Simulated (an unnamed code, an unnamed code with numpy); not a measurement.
# ThSO: doping and the phonons

Wanted: phonon shifts of ThSO against carrier density.

Calculated with the unnamed code; DFT PBEsol, scalar-relativistic, plane waves, PAW.

This is a report of a sequence of runs, with most program output left out.

## 1. Starting point

The structure is tetragonal, space group P4/nmm (No. 129). Conventional cell: a = 3.963 Å, b = 3.963 Å, c = 6.746 Å, α = 90.00°, β = 90.00°, γ = 90.00°. Nearest to Th lie 4 O at 2.40 Å and 6 S at 2.99 to 3.73 Å. Nearest to S lie 6 Th at 2.99 to 3.73 Å. O has 4 Th at 2.40 Å nearest. Farther neighbours and most contacts between anions are not listed.

## 2. Run at the given cell

The cell keeps its given size, so that the results do not carry the functional's error in volume. The ions relax in it.

File input.yaml:

```yaml
crystal:
  lattice:
    - [3.963, 0.0, 0.0]
    - [0.0, 3.963, 0.0]
    - [0.0, 0.0, 6.746]
  atoms:
    - { symbol: Th, position: [0.0, 0.5, 0.2] }
    - { symbol: Th, position: [0.5, 0.0, 0.8] }
    - { symbol: S, position: [0.0, 0.5, 0.647] }
    - { symbol: S, position: [0.5, 0.0, 0.353] }
    - { symbol: O, position: [0.0, 0.0, 0.0] }
    - { symbol: O, position: [0.5, 0.5, 0.0] }
kpoints:
  mp_grid: { grid: [8, 8, 4] }
hamiltonian:
  xc: pbesol
scf:
  occupations: { method: gaussian, width: 0.02 }
output:
  forces: true
  stress: true
  eigenvalues: true
  populations: true
relax:
  adjacent_minimum: "off"
  f_tol: 0.001
  max_steps: 60
```

Started as:

```sh
dft run input.yaml --threads 4 --pin off --max-ram 9216MiB --backend cpu --events-out ev --progress --plain --runs-dir out
```

Elapsed: 9.6 s, on 4 threads of AMD EPYC 7B13 (Zen 3), shared host; peak memory 0.58 GiB; 36 s of CPU time.

The steps of the relaxation:

| step | energy less that of the first step (eV) | largest force component (eV/Å) |
| --- | --- | --- |
| 1 | 0.0000 | 0.4706 |
| 2 | 0.1146 | 1.0433 |
| 3 | -0.0284 | 0.0187 |
| 4 | -0.0285 | 0.0026 |
| 5 | -0.0285 | 0.0007 |

Relaxation step 2 was tried and not accepted.

Forces are held to the 16 operations that the run works with; a distortion that breaks them can't arise in this run.

The atoms that moved most (Å):

| atom | dx | dy | dz | length |
| --- | --- | --- | --- | --- |
| S4 | 0.000 | 0.000 | 0.057 | 0.057 |
| S3 | 0.000 | 0.000 | -0.057 | 0.057 |
| Th2 | 0.000 | 0.000 | 0.006 | 0.006 |
| Th1 | 0.000 | 0.000 | -0.006 | 0.006 |

Final coordinates:

```xyz
6
Lattice="3.9630 0.0000 0.0000 0.0000 3.9630 0.0000 0.0000 0.0000 6.7460" Properties=species:S:1:pos:R:3 pbc="T T T"
Th    0.0000    1.9815    1.3431
Th    1.9815    0.0000    5.4029
S     0.0000    1.9815    4.3080
S     1.9815    0.0000    2.4380
O     0.0000    0.0000    0.0000
O     1.9815    1.9815    0.0000
```

Numbers from this step:

- free energy: -29017.2708 eV
- pressure: -2.946 GPa
- energy per atom: -4836.2118 eV
- volume per atom: 17.66 Å³/atom
- VBM k: 0, 0, 0
- CBM k: 0, 0, 0
- gap on the ground-state mesh: 0.9826 eV
- direct gap on the ground-state mesh: 0.9826 eV

The relaxation ends 4.7 meV an atom lower, with a largest force component of 7.1e-4 eV/Å.

## 3. Self-consistent run, charge -0.24 e/cell

A single point: the atoms stay put, and the electrons are solved self-consistently.

File input.yaml:

```yaml
crystal:
  lattice:
    - [3.963, 0.0, 0.0]
    - [0.0, 3.963, 0.0]
    - [0.0, 0.0, 6.746]
  atoms:
    - { symbol: Th, position: [0.0, 0.5, 0.1990942316] }
    - { symbol: Th, position: [0.5, 0.0, 0.8009057684] }
    - { symbol: S, position: [0.0, 0.5, 0.6385959792] }
    - { symbol: S, position: [0.5, 0.0, 0.3614040208] }
    - { symbol: O, position: [0.0, 0.0, 0.0] }
    - { symbol: O, position: [0.5, 0.5, 0.0] }
total_charge: -0.24
kpoints:
  mp_grid: { grid: [8, 8, 6] }
hamiltonian:
  xc: pbesol
scf:
  occupations: { method: fermi_dirac, width: 0.026 }
  n_extra_bands: 12
output:
  forces: true
  stress: true
  eigenvalues: true
  populations: true
```

The job ended after 3.9 s (4 threads; peak memory 0.61 GiB).

Numbers from this step:

- free energy: -29013.9479 eV
- energy at zero smearing: -29013.9472 eV
- smearing term TS: 0.001229 eV
- energy per atom: -4835.6579 eV

Force by atom:

| atom | x (eV/Å) | y (eV/Å) | z (eV/Å) | size |
| --- | --- | --- | --- | --- |
| Th1 | 0.000 | 0.000 | 0.360 | 0.360 |
| Th2 | 0.000 | 0.000 | -0.360 | 0.360 |
| S3 | 0.000 | 0.000 | 0.046 | 0.046 |
| S4 | 0.000 | 0.000 | -0.046 | 0.046 |
| O5 | 0.000 | 0.000 | 0.000 | 0.000 |
| O6 | 0.000 | 0.000 | 0.000 | 0.000 |

Forces of up to 0.36 eV/Å remain, so this geometry is not at rest at this level.

## 4. Phonons, charge -0.24 e/cell

The force constants come from the linear response of the density to a displacement.

input.yaml: that of step 3 with these lines changed.

```diff
@@ -21,5 +21,4 @@
 output:
-  forces: true
-  stress: true
   eigenvalues: true
-  populations: true
+phonons:
+  method: dfpt
```

Wall time 48 s (4 threads); peak memory 1.7 GiB; 3 min of CPU time.

This step gave:

- point group: 4/mmm

## 5. Self-consistent run, charge -0.06 e/cell

input.yaml: that of step 4 with these lines changed.

```diff
@@ -12,3 +12,3 @@
     - { symbol: O, position: [0.5, 0.5, 0.0] }
-total_charge: -0.24
+total_charge: -0.06
 kpoints:
@@ -21,4 +21,5 @@
 output:
+  forces: true
+  stress: true
   eigenvalues: true
-phonons:
-  method: dfpt
+  populations: true
```

It took 3.6 s on 4 threads; peak memory 0.61 GiB.

## 6. Phonons, charge -0.06 e/cell

input.yaml: that of step 5 with these lines changed.

```diff
@@ -21,5 +21,4 @@
 output:
-  forces: true
-  stress: true
   eigenvalues: true
-  populations: true
+phonons:
+  method: dfpt
```

Elapsed: 49 s, on 4 threads; peak memory 1.7 GiB.

## 7. Ground state, charge 0 e/cell

input.yaml: that of step 6 with these lines changed.

```diff
@@ -12,3 +12,2 @@
     - { symbol: O, position: [0.5, 0.5, 0.0] }
-total_charge: -0.06
 kpoints:
@@ -21,4 +20,5 @@
 output:
+  forces: true
+  stress: true
   eigenvalues: true
-phonons:
-  method: dfpt
+  populations: true
```

Elapsed: 3.4 s, on 4 threads; peak memory 0.6 GiB; 12 s of CPU time.

At this level the gap is 0.98 eV on the k-mesh of the self-consistent run, which can miss the band edges.

## 8. Phonons, charge 0 e/cell

input.yaml: that of step 7 with these lines changed.

```diff
@@ -20,5 +20,4 @@
 output:
-  forces: true
-  stress: true
   eigenvalues: true
-  populations: true
+phonons:
+  method: dfpt
```

Elapsed: 48 s, on 4 threads; peak memory 1.6 GiB; 2.9 min of CPU time.

## 9. Ground state, charge 0.06 e/cell

input.yaml: that of step 8 with these lines changed.

```diff
@@ -12,2 +12,3 @@
     - { symbol: O, position: [0.5, 0.5, 0.0] }
+total_charge: 0.06
 kpoints:
@@ -20,4 +21,5 @@
 output:
+  forces: true
+  stress: true
   eigenvalues: true
-phonons:
-  method: dfpt
+  populations: true
```

It took 3.6 s on 4 threads; peak memory 0.61 GiB.

## 10. Phonons, charge 0.06 e/cell

input.yaml: that of step 9 with these lines changed.

```diff
@@ -21,5 +21,4 @@
 output:
-  forces: true
-  stress: true
   eigenvalues: true
-  populations: true
+phonons:
+  method: dfpt
```

It took 49 s on 4 threads; peak memory 1.7 GiB; 3 min of CPU time.

## 11. Self-consistent run, charge 0.24 e/cell

input.yaml: that of step 10 with these lines changed.

```diff
@@ -12,3 +12,3 @@
     - { symbol: O, position: [0.5, 0.5, 0.0] }
-total_charge: 0.06
+total_charge: 0.24
 kpoints:
@@ -21,4 +21,5 @@
 output:
+  forces: true
+  stress: true
   eigenvalues: true
-phonons:
-  method: dfpt
+  populations: true
```

Elapsed: 3.8 s, on 4 threads; peak memory 0.6 GiB.

## 12. Phonons, charge 0.24 e/cell

input.yaml: that of step 11 with these lines changed.

```diff
@@ -21,5 +21,4 @@
 output:
-  forces: true
-  stress: true
   eigenvalues: true
-  populations: true
+phonons:
+  method: dfpt
```

Wall time 48 s (4 threads); peak memory 1.7 GiB.

## 13. The series

This step: DFT PBEsol, scalar-relativistic, plane waves, PAW (unnamed code with numpy post-processing).

At the cell of the ground state; adiabatic phonons, no LO-TO term. Series, by row:

| cell charge x on a uniform background (positive: holes) (e/cell) | carriers (cm^-3) | pressure change (GPa) | gap between the band sets (eV) | Fermi level - valence top (eV) | largest force component (eV/Å) | highest Γ mode (cm⁻¹) | lowest optical Γ mode (cm⁻¹) | lowest mode off Γ (cm⁻¹) |
| --- | --- | --- | --- | --- | --- | --- | --- | --- |
| -0.24 | 2.27e21 | -1.882 | 1.009 | 1.968 | 0.36 | 436.1 | 91.4 | - |
| -0.06 | 5.66e20 | -0.519 | 0.9887 | 1.414 | 0.0971 | 460.6 | 91.3 | - |
| 0 | 0 | 0 | 0.9827 | - | 7.00e-4 | 469.2 | 91 | - |
| 0.06 | 5.66e20 | 0.323 | 1.004 | -0.1398 | 0.0401 | 466.6 | 91.7 | - |
| 0.24 | 2.27e21 | 1.365 | 1.066 | -0.3112 | 0.1467 | 460 | 92.8 | - |

Frequency against cell charge x on a uniform background (positive: holes):

| cell charge x on a uniform background (positive: holes) (e/cell) | highest Γ mode (cm⁻¹) | lowest optical Γ mode (cm⁻¹) |
| --- | --- | --- |
| -0.240 | 436 | 91.4 |
| -0.060 | 461 | 91.3 |
| 0.000 | 469 | 91 |
| 0.060 | 467 | 91.7 |
| 0.240 | 460 | 92.8 |

## 14. Results

```json
{
 "cell charge x on a uniform background (positive: holes) (e/cell), first and last": "-0.24 and 0.24",
 "pressure change (GPa), first and last": "-1.882 and 1.365",
 "gap between the band sets (eV), first and last": "1.009 and 1.066",
 "Fermi level - valence top (eV), first and last": "1.968 and -0.3112",
 "largest force component (eV/Å), first and last": "0.36 and 0.1467",
 "highest Γ mode (cm⁻¹), first and last": "436.1 and 460",
 "lowest optical Γ mode (cm⁻¹), first and last": "91.4 and 92.8"
}
```

With electrons at 2.3e21 cm⁻³ the highest zone-centre frequency falls by 7.1 %. With holes at 2.3e21 cm⁻³ the highest zone-centre frequency falls by 2.0 %. The highest zone-centre frequency goes from 469 to 460 cm⁻¹ at the last point. Frequencies are ranked by size, not followed by pattern, so where modes cross a single mode can soften far more than these figures show. In the members of the series only the zone centre was solved for the phonons. The ions stay at the places of the neutral crystal. The added charge is neutralised by a uniform background, so no dopant atoms are present, and the pressure of such a cell depends on that convention. Spin–orbit coupling is left out, which can shift and split bands of the heavier elements.

[Launcher and loader lines and one remark on files are left out of these logs.]

[Logs are printed without paths, hosts, clocks, repeated set-up lines and the standing remarks that a program may print on its own settings, such as how far it seeks lower states.]

[Hosts, paths, dates, database ids (printed as entryN), source tags and the programs' standing remarks are cut or masked in the printed files.]
